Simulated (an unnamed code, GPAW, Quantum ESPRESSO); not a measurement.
**Simulated XPS, UPS and emission spectra of Cs2CdCl4**

Aim: the valence spectrum of Cs2CdCl4 from He I to hard X-rays, and which orbitals make each feature.

Calculated with the unnamed code, Quantum ESPRESSO 7.5 and GPAW 26.7.0; DFT, PBE, plane-wave PAW, default files, scalar-relativistic, in the first sound run; inputs show where later runs differ.

## Step 1: Set-up

It takes space group I4/mmm (No. 139, tetragonal). The conventional cell has a = 5.260 Å, b = 5.260 Å, c = 16.880 Å, α = 90.00°, β = 90.00°, γ = 90.00°. Nearest to Cs lie 9 Cl at 3.51 to 3.72 Å. Nearest to Cd lie 6 Cl at 2.52 to 2.63 Å. Nearest to Cl lie 2 Cd at 2.63 Å and 4 Cs at 3.57 Å. Cl has 1 Cd at 2.52 Å and 5 Cs at 3.51 to 3.72 Å nearest. Farther neighbours and most contacts between anions are not listed.

## Step 2: Self-consistent run, DOS and bands

The base run gives the projected DOS, from which the spectra are built. The DOS is taken on a denser mesh than the density.

input.yaml reads:

```yaml
crystal:
  lattice:
    - [-2.63, 2.63, 8.44]
    - [2.63, -2.63, 8.44]
    - [2.63, 2.63, -8.44]
  atoms:
    - { symbol: Cs, position: [0.643, 0.643, 0.0] }
    - { symbol: Cs, position: [0.357, 0.357, 0.0] }
    - { symbol: Cd, position: [0.0, 0.0, 0.0] }
    - { symbol: Cl, position: [0.0, 0.5, 0.5] }
    - { symbol: Cl, position: [0.5, 0.0, 0.5] }
    - { symbol: Cl, position: [0.851, 0.851, 0.0] }
    - { symbol: Cl, position: [0.149, 0.149, 0.0] }
kpoints:
  mp_grid: { grid: [6, 6, 6] }
  band_path:
    path:
      - [[0.0, 0.0, 0.0], [0.0, 0.0, 0.5], [0.25, 0.25, 0.25], [0.0, 0.5, 0.0], [0.0, 0.0, 0.0], [0.5, 0.5, -0.5], [0.274275, 0.725725, -0.274275]]
      - [[-0.274275, 0.274275, 0.274275], [0.0, 0.0, 0.0]]
      - [[0.0, 0.0, 0.5], [-0.048551, 0.048551, 0.5]]
      - [[0.5, 0.5, -0.048551], [0.5, 0.5, -0.5]]
    npoints: 10
scf:
  occupations: { method: fermi_dirac, width: 0.02 }
  n_extra_bands: 18
hamiltonian:
  xc: pbe
  pseudopotentials: { kind: paw }
output:
  forces: true
  stress: true
  dos:
    projected: true
    de: 0.05
    e_range: [-30, 12]
    nscf_kmesh: { grid: [12, 12, 12] }
  fatbands: true
```

Run with:

```sh
$ dft run input.yaml --threads 4 --pin off --max-ram 12288MiB --backend cpu --events-out ev --progress --plain --runs-dir out
```

Numbers of over 12 decimals in the logs are rounded to 6 here.

The program printed:

```text
basis.fft_grid_basis auto: the FFT boxes are laid along the combinations [[1, 0, 1], [0, 1, 1], [0, 0, 1]] of the cell's own vectors, 5.260, 5.260 and 9.223 Å long. The dense box has 36×36×64 points. Along the cell's own vectors, as sized, it would have 64×64×64, 3.16 times as many. Of the 16 symmetry operations that the crystal satisfies within crystal.symmetry.tolerance (time reversal apart; of a slab, those that k [...]
scf.n_extra_bands = 18 over 33 filled bands (N_el = 66.0): the run solves 51 bands
Engine: dft, x86_64-unknown-linux-gnu
Pseudopotentials: kind: paw
Pseudopotential: Cs, paw, valence charge 9, recommended cutoff 420 eV (normal), Cs.paw
Pseudopotential: Cd, paw, valence charge 20, recommended cutoff 420 eV (normal), Cd.paw
Pseudopotential: Cl, paw, valence charge 7, recommended cutoff 420 eV (normal), Cl.paw
Functional definition: PBE
  parameter kappa = 0.804
  parameter beta = 0.066725
  exchange = pbe_x(kappa = kappa, mu = beta*pi^2/3)
  correlation = pbe_c(beta = beta)
Crystal: 7 atoms, lattice volume = 233.515 Å³
Basis set: ecut = 420 eV, 4589 PW (Γ), FFT grids on a1+a3, a2+a3, a3, exchange–correlation on 72×72×128 points (8 copies of the dense FFT grid, shifted against one another)
Bands: 51, of which v1, the nominal top of the filled ones, is band 33 counted from 1 (32 counted from 0)
Symmetry: 16 space group operations
Space group: I4/mmm (ITA 139), of the structure as read, at distance tolerance 6.2e-5 Å
k-points: 30 of 216
Non-local potential: Cs, projectors of the file, l = 0: 3, l = 1: 2, l = 2: 2, l = 3: 2
Non-local potential: Cd, projectors of the file, l = 0: 3, l = 1: 2, l = 2: 2, l = 3: 1
Non-local potential: Cl, projectors of the file, l = 0: 2, l = 1: 2, l = 2: 2
PAW form: soft (Blöchl's): semilocal exchange-correlation on the pseudo side does not see the compensation charge
PAW one-centre angular grid: Cs, 194 points (default); XC on 64 Gauss nodes
PAW one-centre angular grid: Cd, 590 points (default); XC on 64 Gauss nodes
PAW one-centre angular grid: Cl, 110 points (default); XC on 64 Gauss nodes
Initial density: superposition of atomic densities (neutral atoms: chi_scale 0, normalization atom), corrected by the library's trained network
Initial wavefunctions: pseudopotential atomic-orbital guess
Functional: x = pbe(κ = 0.804, μ = 0.219515), c = pbe(β = 0.066725)
SCF iter   1: F=—  HF=-23925.446337 eV  |F-HF|=—  |Δ(HF+E_count)|=         —  Δρ=3.55e-4  dr2=3.98e-4  ethr=1.77e-3  ⟨swp⟩=7.7  Hψ=7432  notcnv=0  defer=107
preconditioner: auto → Resta (q_TF=auto, 2.210 Å⁻¹)  ε∞=2.7  [insulator: Δε(μ)=3.375 eV  Ē_g=14.186 eV  σ=0.020 eV  W_gap=1.00  n_scr=32 (ndim 8)  ℏωp=18.5 eV  f_vac=0.125  D(μ)=0.00/eV (n_scr^D=0)  ε∞_Penn≈2.7]
SCF iter   2: F=—  HF=-23925.447795 eV  |F-HF|=—  |Δ(HF+E_count)|=   1.46e-3  Δρ=2.46e-4  dr2=1.87e-4  ethr=6.02e-7  ⟨swp⟩=3.2  Hψ=3432  notcnv=0  defer=301
SCF iter   3: F=—  HF=-23925.447819 eV  |F-HF|=—  |Δ(HF+E_count)|=   2.43e-5  Δρ=9.99e-5  dr2=2.63e-5  ethr=2.83e-7  ⟨swp⟩=2.0  Hψ=1532  notcnv=0  defer=301
SCF iter   4: F=—  HF=-23925.447970 eV  |F-HF|=—  |Δ(HF+E_count)|=   1.51e-4  Δρ=1.73e-5  dr2=9.14e-7  ethr=3.98e-8  ⟨swp⟩=2.0  Hψ=1961  notcnv=0  defer=301
SCF iter   5: F=—  HF=-23925.447972 eV  |F-HF|=—  |Δ(HF+E_count)|=   1.29e-6  Δρ=9.03e-6  dr2=1.75e-7  ethr=1.38e-9  ⟨swp⟩=2.0  Hψ=1895  notcnv=0  defer=301
SCF iter   6: F=-23925.447972 eV  HF=-23925.447972 eV  |F-HF|=1.88e-9  |Δ(HF+E_count)|=   2.81e-8  Δρ=2.49e-6  dr2=1.71e-8  ethr=1.52e-10  ⟨swp⟩=12.4  Hψ=8123  notcnv=0
SCF 1 converged in 6 iterations: F = -23925.447972 eV  dr2 = 1.71e-8
  greatest PAW one-centre occupation: 1.000 electrons in one spin orbital (limit 2), on the Cd atom at site 2 (counted from 0), in its partial waves of l = 0
NSCF: frozen V_eff on 94 k-points
NSCF: frozen V_eff on 163 k-points
SCF converged after 6 iterations
Free energy (F): -23925.447972 eV
Harris-Foulkes:  -23925.447972 eV  (|F-HF|=1.88e-9)
Internal energy: -23925.447972 eV  (E = F + TS)
E sigma→0 (E₀):  -23925.447972 eV
Fermi energy:    4.573967 eV
--- Per-component energies (eV) ---
  E_band       = -728.624162
  E_kinetic    = 1437.703178
  E_local      = -7450.280103  (includes V_loc(G=0)·N_el)
  E_nonlocal   = 209.689461
  E_hartree    = 3305.868401
  E_xc         = -956.196356
  E_vxc        = -965.654586  (∫ρ·V_xc dr)
  E_paw        = -16855.709423  (= ΣΔE_a)
  E_vpaw       = -571.826538  (= ΣTr[D̂ρ^β])
  E_aug_tail   = 0.000370  (compensation charges beyond the density's cutoff)
  E_ewald      = -3616.523498
  E_smearing   = -0.000000  (= −TS)
  E_closure    = 0.000000  (closes the sum)
  Σ components = -23925.447972   (vs F -23925.447972, Δ=0.00e0)
--- Forces (eV/Å), atoms counted from 1 ---
  atom   1  Cs    -0.00000000    -0.00000000    -0.03053679
  atom   2  Cs    -0.00000000    -0.00000000     0.03053679
  atom   3  Cd     0.00000000     0.00000000     0.00000000
  atom   4  Cl     0.00000000     0.00000000     0.00000000
  atom   5  Cl     0.00000000     0.00000000     0.00000000
  atom   6  Cl     0.00000000    -0.00000000    -0.60655739
  atom   7  Cl     0.00000000     0.00000000     0.60655739
  max |Σ_I F_I| component: 1.63e-19 eV/Å
--- Stress (GPa, compression-positive) ---
        1.600876       0.000000      -0.000000
        0.000000       1.600876      -0.000000
        0.000000      -0.000000       2.332517
  P = ⅓ Tr σ = 1.8448 GPa (18.448 kbar)
--- Band table (eV; the first three rows and the last of 30) ---
  k-point 0: bands = [... 29 lower, 2.0907, 2.1880, 2.2762, 2.2762, 6.2492, 8.1341, 9.0464, 9.3163, ... 14 higher]
  k-point 1: bands = [... 29 lower, 2.2109, 2.2119, 2.3247, 2.3611, 6.8587, 8.6069, 9.0176, 9.8037, ... 14 higher]
  k-point 2: bands = [... 29 lower, 2.3360, 2.4228, 2.5371, 2.5782, 8.1920, 8.9600, 9.1533, 9.8952, ... 14 higher]
  k-point 29: bands = [... 29 lower, 2.1038, 2.1038, 2.2905, 2.2905, 6.5410, 8.3619, 8.5094, 9.1575, ... 14 higher]
```

The job ended after 91 s (4 threads of AMD EPYC 7571, shared host; peak memory 1.3 GiB).

The column dr2 measures how far the density is from self-consistency, as an energy; F and HF (Harris–Foulkes) agree once it is small.

Numbers from this step:

- free energy: -23925.4480 eV
- Fermi energy: 4.574 eV
- symmetry operations: 16
- pressure: 1.845 GPa
- gap on the k-mesh: 3.387 eV
- zero of energy: valence-band maximum
- share of occupied states in no projected shell: 0.0048 of the occupied states in the window
- gap on the path: 3.387 eV
- least direct gap on the path: 3.973 eV
- valence top on path: 0 eV

Electronic bands along the path, in eV, zero at the valence-band maximum; v1 is the highest filled band, c1 the lowest empty one:

| point | v4 | v3 | v2 | v1 | c1 | c2 | c3 |
| --- | --- | --- | --- | --- | --- | --- | --- |
| Γ | -0.77 | -0.67 | -0.59 | -0.59 | 3.39 | 5.27 | 6.18 |
| halfway | -0.58 | -0.48 | -0.46 | -0.46 | 4.62 | 6.05 | 6.21 |
| X | -0.40 | -0.38 | -0.12 | 0.00 | 5.61 | 6.38 | 6.48 |
| halfway | -0.40 | -0.40 | -0.12 | 0.00 | 5.67 | 6.12 | 6.49 |
| P | -0.43 | -0.40 | -0.13 | 0.00 | 5.85 | 5.85 | 6.50 |
| halfway | -0.57 | -0.57 | -0.41 | -0.10 | 5.72 | 6.16 | 6.17 |
| N | -0.78 | -0.76 | -0.39 | -0.11 | 5.33 | 6.26 | 6.55 |
| halfway | -0.84 | -0.67 | -0.51 | -0.44 | 4.14 | 5.83 | 6.23 |
| Γ | -0.77 | -0.67 | -0.59 | -0.59 | 3.39 | 5.27 | 6.18 |
| halfway | -0.76 | -0.76 | -0.58 | -0.58 | 3.55 | 5.34 | 5.82 |
| M | -0.76 | -0.76 | -0.57 | -0.57 | 3.68 | 5.50 | 5.65 |
| halfway | -0.83 | -0.64 | -0.51 | -0.42 | 4.14 | 5.79 | 6.04 |
| S | -0.78 | -0.77 | -0.39 | -0.10 | 5.21 | 6.36 | 6.44 |
| jump to S0 | -0.78 | -0.77 | -0.39 | -0.10 | 5.21 | 6.36 | 6.44 |
| halfway | -0.83 | -0.69 | -0.47 | -0.43 | 4.25 | 5.93 | 6.28 |
| Γ | -0.77 | -0.67 | -0.59 | -0.59 | 3.39 | 5.27 | 6.18 |
| jump to X | -0.40 | -0.38 | -0.12 | 0.00 | 5.61 | 6.38 | 6.48 |
| halfway | -0.40 | -0.38 | -0.12 | -0.01 | 5.62 | 6.33 | 6.53 |
| R | -0.42 | -0.39 | -0.12 | -0.05 | 5.66 | 6.25 | 6.38 |
| jump to G | -0.42 | -0.39 | -0.12 | -0.05 | 5.66 | 6.25 | 6.38 |
| halfway | -0.56 | -0.54 | -0.47 | -0.41 | 4.52 | 5.83 | 6.31 |
| M | -0.76 | -0.76 | -0.57 | -0.57 | 3.68 | 5.50 | 5.65 |

Of the projections kept (Cs s, Cs p, Cd s, Cd d, Cl s, Cl p, not projected), the largest for each band there; the rest of the weight can lie on other orbitals:

| point | v4 | v3 | v2 | v1 | c1 | c2 | c3 |
| --- | --- | --- | --- | --- | --- | --- | --- |
| Γ | Cl p 0.97 | Cl p 0.95 | Cl p 0.98 | Cl p 0.98 | Cd s 0.44 | Cs s 0.62 | not projected 0.99 |
| X | Cl p 1.00 | Cl p 1.00 | Cl p 0.88 | Cl p 0.88 | not projected 1.00 | not projected 0.99 | not projected 0.59 |
| P | Cl p 0.99 | Cl p 1.00 | Cl p 0.88 | Cl p 0.88 | not projected 1.00 | not projected 1.00 | not projected 0.75 |
| N | Cl p 0.99 | Cl p 0.97 | Cl p 0.99 | Cl p 0.88 | Cd s 0.53 | not projected 0.52 | Cs s 0.50 |
| Γ | Cl p 0.97 | Cl p 0.95 | Cl p 0.98 | Cl p 0.98 | Cd s 0.44 | Cs s 0.62 | not projected 0.99 |
| M | Cl p 0.97 | Cl p 0.97 | Cl p 0.98 | Cl p 0.98 | Cd s 0.63 | Cs s 0.79 | not projected 1.00 |

The DOS has structure finer than the step of the table below, so its rows give means over 1 eV, whole bins alone (the curve runs from -20.8 to 9.69 eV). Peaks (eV: height): total -19.3: 40, -12.8: 21.4, -6.1: 87.0, -1.0: 26.7; Cl 3p -2.0: 7.28, -1.4: 12.0, -1.0: 25.6, -0.6: 16.6; Cs 5p -6.1: 66.5; Cd 4d -6.3: 27.0, -6.1: 19.2; Cl 3s -13.3: 7.53, -13.1: 13.6, -12.8: 20.5.

* holds the states left over by the projection beside any projected weight of its own, shared among the starred shells. DOS against E, zero at the valence-band maximum; means over each step; 7 of 10 lines; values in states/eV/cell:

| E (eV) | total | Cl 3p | Cs 5p | Cd 4d | Cl 3s | Cd 5s | Cs 6p* |
| --- | --- | --- | --- | --- | --- | --- | --- |
| -20 | 0 | 0 | 0 | 0 | 0 | 0 | 0 |
| -19 | 4.00 | 0.0127 | 1.5e-4 | 3.3e-5 | 0.00200 | 0.00179 | 0 |
| -18 | 0 | 0 | 0 | 0 | 0 | 0 | 0 |
| -17 | 0 | 0 | 0 | 0 | 0 | 0 | 0 |
| -16 | 0 | 0 | 0 | 0 | 0 | 0 | 0 |
| -15 | 0 | 0 | 0 | 0 | 0 | 0 | 0 |
| -14 | 0.0218 | 4.2e-5 | 7.9e-5 | 4.1e-5 | 0.0179 | 0.00176 | 0 |
| -13 | 7.98 | 0.0139 | 0.0228 | 0.0982 | 7.48 | 0.144 | 0 |
| -12 | 0 | 0 | 0 | 0 | 0 | 0 | 0 |
| -11 | 0 | 0 | 0 | 0 | 0 | 0 | 0 |
| -10 | 0 | 0 | 0 | 0 | 0 | 0 | 0 |
| -9 | 0 | 0 | 0 | 0 | 0 | 0 | 0 |
| -8 | 0 | 0 | 0 | 0 | 0 | 0 | 0 |
| -7 | 2.56 | 0.248 | 0.379 | 1.90 | 0.0178 | 0.00620 | 0.00118 |
| -6 | 19.4 | 0.470 | 11.3 | 7.54 | 0.102 | 0.00833 | 0.00645 |
| -5 | 0 | 0 | 0 | 0 | 0 | 0 | 0 |
| -4 | 0.991 | 0.693 | 0 | 0.0114 | 0.0288 | 0.238 | 0.0142 |
| -3 | 1.24 | 0.973 | 0 | 0.0311 | 0.0270 | 0.172 | 0.0273 |
| -2 | 3.95 | 3.60 | 0 | 0.0727 | 0.0214 | 0.0394 | 0.111 |
| -1 | 13.8 | 13.1 | 0 | 0.155 | 0.0259 | 0.0299 | 0.264 |
| 0 | 4.02 | 3.78 | 0 | 0.170 | 0.00340 | 0.00228 | 0.0417 |
| 1 | 0 | 0 | 0 | 0 | 0 | 0 | 0 |
| 2 | 0 | 0 | 0 | 0 | 0 | 0 | 0 |
| 3 | 0.0121 | 0.00210 | 0 | 6.9e-5 | 0.00157 | 0.00563 | 5.5e-4 |
| 4 | 0.602 | 0.127 | 0 | 0.00244 | 0.0519 | 0.322 | 0.0369 |
| 5 | 1.07 | 0.225 | 0 | 0.00271 | 0.0563 | 0.520 | 0.107 |
| 6 | 4.30 | 0.198 | 0 | 0.00142 | 0.0748 | 0.236 | 1.69 |
| 7 | 5.23 | 0.0839 | 0 | 8.9e-4 | 0.0431 | 0.0449 | 2.91 |
| 8 | 9.47 | 0.120 | 0 | 0.00113 | 0.0204 | 0.0654 | 5.82 |
| 9 | 7.42 | 0.101 | 0 | 0.00107 | 0.00925 | 0.0523 | 4.60 |

Sums over each group's atoms; a table of it gives point samples, which can step over narrow peaks. The DOS of the group by E, zero at the valence-band maximum; 7 of 9 lines; values in states/eV:

| E (eV) | Cs1: Cs 5p | Cl6: Cl 3p | Cl4: Cl 3p | Cd3: Cd 4d | Cl6: Cl 3s | Cl4: Cl 3s | Cd3: Cd 5s |
| --- | --- | --- | --- | --- | --- | --- | --- |
| -14 | 0 | 0 | 0 | 0 | 0 | 0 | 0 |
| -13 | 0.0218 | 0.00754 | 0.00743 | 0.316 | 5.91 | 5.81 | 0.0881 |
| -12 | 0 | 0 | 0 | 0 | 0 | 0 | 0 |
| -11 | 0 | 0 | 0 | 0 | 0 | 0 | 0 |
| -10 | 0 | 0 | 0 | 0 | 0 | 0 | 0 |
| -9 | 0 | 0 | 0 | 0 | 0 | 0 | 0 |
| -8 | 0 | 0 | 0 | 0 | 0 | 0 | 0 |
| -7 | 0 | 0 | 0 | 0 | 0 | 0 | 0 |
| -6 | 1.09 | 0.0761 | 0.0719 | 3.22 | 0.0346 | 0.0559 | 0.00274 |
| -5 | 0 | 0 | 0 | 0 | 0 | 0 | 0 |
| -4 | 0 | 0.256 | 0.622 | 0.0117 | 0.0270 | 0.0102 | 0.318 |
| -3 | 0 | 0.237 | 0.659 | 0.0374 | 0.00775 | 0.0216 | 0.186 |
| -2 | 0 | 3.94 | 1.98 | 0.0563 | 0.0161 | 0.00880 | 0.0145 |
| -1 | 0 | 10.6 | 7.27 | 0.135 | 0.00360 | 0.0146 | 0.00904 |
| 0 | 0 | 0.578 | 0.593 | 0.124 | 0.00196 | 2.2e-4 | 5.8e-4 |
| 1 | 0 | 0 | 0 | 0 | 0 | 0 | 0 |
| 2 | 0 | 0 | 0 | 0 | 0 | 0 | 0 |
| 3 | 0 | 0 | 0 | 0 | 0 | 0 | 0 |
| 4 | 0 | 0.104 | 0.0349 | 0.00272 | 0.0214 | 0.0353 | 0.353 |
| 5 | 0 | 0.0828 | 0.123 | 0.00239 | 0.0222 | 0.0268 | 0.481 |
| 6 | 0 | 0.113 | 0.0819 | 0.00134 | 0.0768 | 0.0180 | 0.179 |
| 7 | 0 | 0.0337 | 0.0440 | 0.00104 | 0.0181 | 0.0318 | 0.0447 |
| 8 | 0 | 0.0548 | 0.0549 | 0.00120 | 0.00428 | 0.0106 | 0.0568 |
| 9 | 0 | 0.0398 | 0.0543 | 9.8e-4 | 0.00451 | 0.00359 | 0.0505 |

This run's widths, added to any smearing of the DOS itself: Gaussian 0.2 eV, Lorentzian 0.2 eV plus 0.08 an eV of depth. Table of intensity by binding energy, zero at the valence-band maximum; values in % of the maximum within 13 eV:

| binding energy (eV) | 21.2 eV | 100 eV | 600 eV | 1486.7 eV | 9251.7 eV |
| --- | --- | --- | --- | --- | --- |
| -1 | 1.95 | 2.36 | 1.09 | 0.734 | 0.487 |
| 0 | 18.7 | 24.0 | 9.66 | 5.55 | 1.70 |
| 1 | 78.2 | 98.4 | 33.5 | 17.2 | 4.52 |
| 2 | 27.2 | 34.1 | 12.4 | 6.88 | 2.69 |
| 3 | 8.66 | 10.6 | 5.11 | 3.64 | 3.08 |
| 4 | 7.53 | 7.99 | 5.36 | 4.51 | 4.69 |
| 5 | 10.2 | 5.75 | 9.41 | 9.46 | 9.79 |
| 6 | 86.6 | 38.0 | 76.1 | 79.4 | 86.0 |
| 7 | 20.9 | 16.5 | 30.4 | 28.3 | 21.8 |
| 8 | 4.47 | 3.53 | 5.79 | 5.57 | 5.03 |
| 9 | 1.90 | 2.05 | 2.67 | 2.63 | 2.74 |
| 10 | 1.06 | 2.09 | 2.01 | 2.05 | 2.48 |
| 11 | 0.681 | 3.41 | 2.50 | 2.64 | 3.61 |
| 12 | - | 9.79 | 6.13 | 6.59 | 9.45 |
| 13 | - | 30.2 | 18.1 | 19.6 | 28.3 |
| 14 | - | 10.1 | 6.20 | 6.74 | 10.1 |
| 15 | - | 3.34 | 2.19 | 2.42 | 4.13 |
| 16 | - | 1.83 | 1.32 | 1.54 | 3.37 |
| 17 | - | 1.53 | 1.25 | 1.59 | 4.61 |
| 18 | - | 2.18 | 2.01 | 2.80 | 9.87 |
| 19 | - | 4.96 | 4.84 | 7.06 | 27.0 |
| 20 | - | 3.50 | 3.41 | 4.96 | 18.9 |

Maxima picked by a test of local sharpness, so broad peaks and shoulders can be missing; peaks within 0.45 eV of a curve's cut are left out. Valence peaks, by row:

| photon energy (eV) | binding energy (eV) | height (% of the maximum within 13 eV) | main shell | its share (%) |
| --- | --- | --- | --- | --- |
| 21.2 | 6.184 | 100 | Cs 5p | 90.62 |
| 21.2 | 0.9339 | 79.52 | Cl 3p | 99.19 |
| 21.2 | 0.5839 | 79.37 | Cl 3p | 99.24 |
| 100 | 19.28 | 5.474 | Cs 5s | 92.02 |
| 100 | 12.98 | 30.33 | Cl 3s | 97.51 |
| 100 | 6.284 | 51.06 | Cd 4d | 72.78 |
| 100 | 0.9339 | 100 | Cl 3p | 98.82 |
| 100 | 0.5839 | 99.9 | Cl 3p | 98.78 |
| 600 | 19.28 | 5.364 | Cs 5s | 94.29 |
| 600 | 12.98 | 18.18 | Cl 3s | 93.89 |
| 600 | 6.284 | 100 | Cd 4d | 74.18 |
| 600 | 0.9339 | 33.86 | Cl 3p | 94.03 |
| 600 | 0.5839 | 34 | Cl 3p | 93.5 |
| 1487 | 19.28 | 7.842 | Cs 5s | 96.03 |
| 1487 | 12.98 | 19.65 | Cl 3s | 94.49 |
| 1487 | 6.234 | 100 | Cd 4d | 58.13 |
| 1487 | 0.9839 | 17.39 | Cl 3p | 88.87 |
| 1487 | 0.5839 | 17.43 | Cl 3p | 88.89 |
| 9252 | 19.28 | 30.12 | Cs 5s | 98.67 |
| 9252 | 12.98 | 28.36 | Cl 3s | 94.62 |
| 9252 | 6.184 | 100 | Cs 5p | 84.41 |

Shapes are the site's partial DOS without matrix elements, which overweights lines from ligand s bands. Intensity against emission energy less the core level's binding energy, zero at the valence-band maximum; read off at these points; values in % of the unpolarised maximum:

| emission energy less the core level's binding energy (eV) | Cl K-beta | Cl K-beta, E along x | Cl K-beta, E along y | Cl K-beta, E along z | Cl L2,3 |
| --- | --- | --- | --- | --- | --- |
| -20.0 | 0.113 | 0.110 | 0.110 | 0.121 | 0.746 |
| -19.0 | 0.132 | 0.127 | 0.127 | 0.142 | 1.02 |
| -18.0 | 0.125 | 0.122 | 0.122 | 0.131 | 1.44 |
| -17.0 | 0.132 | 0.130 | 0.130 | 0.136 | 2.24 |
| -16.0 | 0.149 | 0.147 | 0.147 | 0.154 | 3.95 |
| -15.0 | 0.175 | 0.171 | 0.171 | 0.183 | 8.71 |
| -14.0 | 0.220 | 0.211 | 0.211 | 0.237 | 30.1 |
| -13.0 | 0.284 | 0.266 | 0.266 | 0.320 | 99.7 |
| -12.0 | 0.308 | 0.297 | 0.297 | 0.330 | 28.7 |
| -11.0 | 0.368 | 0.362 | 0.362 | 0.380 | 8.46 |
| -10.0 | 0.478 | 0.472 | 0.472 | 0.491 | 3.89 |
| -9.0 | 0.679 | 0.670 | 0.670 | 0.697 | 2.24 |
| -8.0 | 1.15 | 1.14 | 1.14 | 1.18 | 1.52 |
| -7.0 | 3.09 | 3.04 | 3.04 | 3.20 | 1.60 |
| -6.0 | 4.18 | 3.98 | 3.98 | 4.56 | 2.81 |
| -5.0 | 3.50 | 3.49 | 3.49 | 3.50 | 0.810 |
| -4.0 | 8.72 | 9.02 | 9.02 | 8.12 | 1.21 |
| -3.0 | 15.5 | 15.7 | 15.7 | 15.0 | 1.11 |
| -2.0 | 41.7 | 33.2 | 33.2 | 58.7 | 0.891 |
| -1.0 | 96.9 | 106 | 106 | 78.2 | 0.741 |
| -0.8 | 99.8 | 110 | 110 | 79.5 | 0.537 |
| -0.6 | 95.0 | 102 | 102 | 80.8 | 0.453 |
| 0.0 | 40.6 | 39.7 | 39.7 | 42.2 | 0.335 |
| 1.0 | 7.23 | 7.30 | 7.30 | 7.08 | 0.200 |

Table of broadened DOS, unweighted empty DOS by E, zero at the valence-band maximum; read off at these points:

| E (eV) | broadened DOS, unweighted empty DOS (states/eV/cell) |
| --- | --- |
| -0.96 | 0 |
| -0.66 | 0 |
| -0.46 | 0 |
| -0.16 | 0 |
| 0.04 | 0 |
| 0.14 | 0 |
| 0.44 | 0 |
| 0.64 | 0 |
| 0.94 | 0 |
| 1.24 | 0 |
| 1.44 | 0 |
| 1.74 | 0 |
| 2.04 | 0 |
| 2.24 | 0 |
| 2.54 | 0 |
| 2.84 | 5.4e-4 |
| 3.14 | 0.0206 |
| 3.34 | 0.100 |
| 3.64 | 0.384 |
| 3.94 | 0.615 |
| 4.14 | 0.672 |
| 4.44 | 0.728 |
| 4.74 | 0.825 |
| 4.94 | 0.962 |
| 5.24 | 1.35 |
| 5.54 | 1.99 |
| 5.84 | 3.49 |
| 6.04 | 5.07 |
| 6.14 | 5.57 |
| 6.34 | 5.00 |
| 6.64 | 3.20 |
| 6.84 | 3.90 |
| 7.14 | 6.40 |
| 7.44 | 8.43 |
| 7.64 | 8.95 |
| 7.94 | 9.56 |
| 8.14 | 9.85 |
| 8.24 | 9.82 |
| 8.54 | 9.35 |
| 8.74 | 8.71 |
| 9.04 | 7.40 |

The spectra weight each projected shell by its atomic cross section (Dirac–Hartree–Slater) and angular factor, for linear light with the analyser at 30° from the polarisation. Broadening, on top of any smearing of the DOS itself: a Gaussian of 0.2 eV and a Lorentzian of 0.2 eV plus 0.08 times the binding energy (full widths), Fermi edge at 300 K. Curves are cut 10 eV under the photon energy, above any shell that the free atom's threshold puts out of reach, or at the lower edge of the window: 11.2 eV at 21.2 eV, 20.8 eV at 100 eV, 20.8 eV at 600 eV, 20.8 eV at 1486.7 eV and 20.8 eV at 9251.7 eV. A star in tables and legends marks shells that hold the states left over by the projection (0.5 % of the filled ones), a stand-in for orbitals that the files don't project on. Dipole terms alone, which is rough above 3 keV; no background, satellites or final-state effects.

How the area divides among the shells (%):

| shell | 21.2 eV | 100 eV | 600 eV | 1486.7 eV | 9251.7 eV |
| --- | --- | --- | --- | --- | --- |
| Cs 5s | 0.0 | 4.2 | 5.4 | 8.9 | 29.0 |
| Cs 5p | 42.1 | 3.5 | 12.7 | 22.6 | 38.1 |
| Cd 4d | 3.7 | 16.7 | 43.3 | 38.0 | 8.1 |
| Cl 3s | 0.0 | 19.7 | 14.8 | 17.6 | 21.1 |
| Cl 3p | 54.2 | 55.7 | 23.3 | 12.4 | 2.1 |

Cross sections used, in Mb an electron:

| shell | 21.2 eV | 100 eV | 600 eV | 1486.7 eV | 9251.7 eV |
| --- | --- | --- | --- | --- | --- |
| Cs 5s | - | 0.057 | 0.0057 | 0.0013 | 3.8e-5 |
| Cs 5p | 4.1 | 0.037 | 0.0049 | 0.0011 | 1.9e-5 |
| Cd 4d | 0.96 | 0.086 | 0.022 | 0.0026 | 6.4e-6 |
| Cl 3s | - | 0.13 | 0.0077 | 0.0012 | 1.4e-5 |
| Cl 3p | 2.7 | 0.15 | 0.0047 | 3.8e-4 | 8.2e-7 |

At this level the gap is 3.39 eV on the path.

(Continued in part 2 of 4.)

[Logs are printed without paths, hosts, clocks, repeated set-up lines and the standing remarks that a program may print on its own settings, such as how far it seeks lower states.]

[Hosts, paths, dates, database ids (printed as entryN), source tags and the programs' standing remarks are cut or masked in the printed files.]

[Maps of the electrostatic potential energy from the unnamed code leave out the sawtooth potential of an applied field or a dipole correction, so their vacuum need not be flat; work functions include it.]

[Peak lists hold at most the 14 tallest peaks of each spectrum; further lines can be left out.]
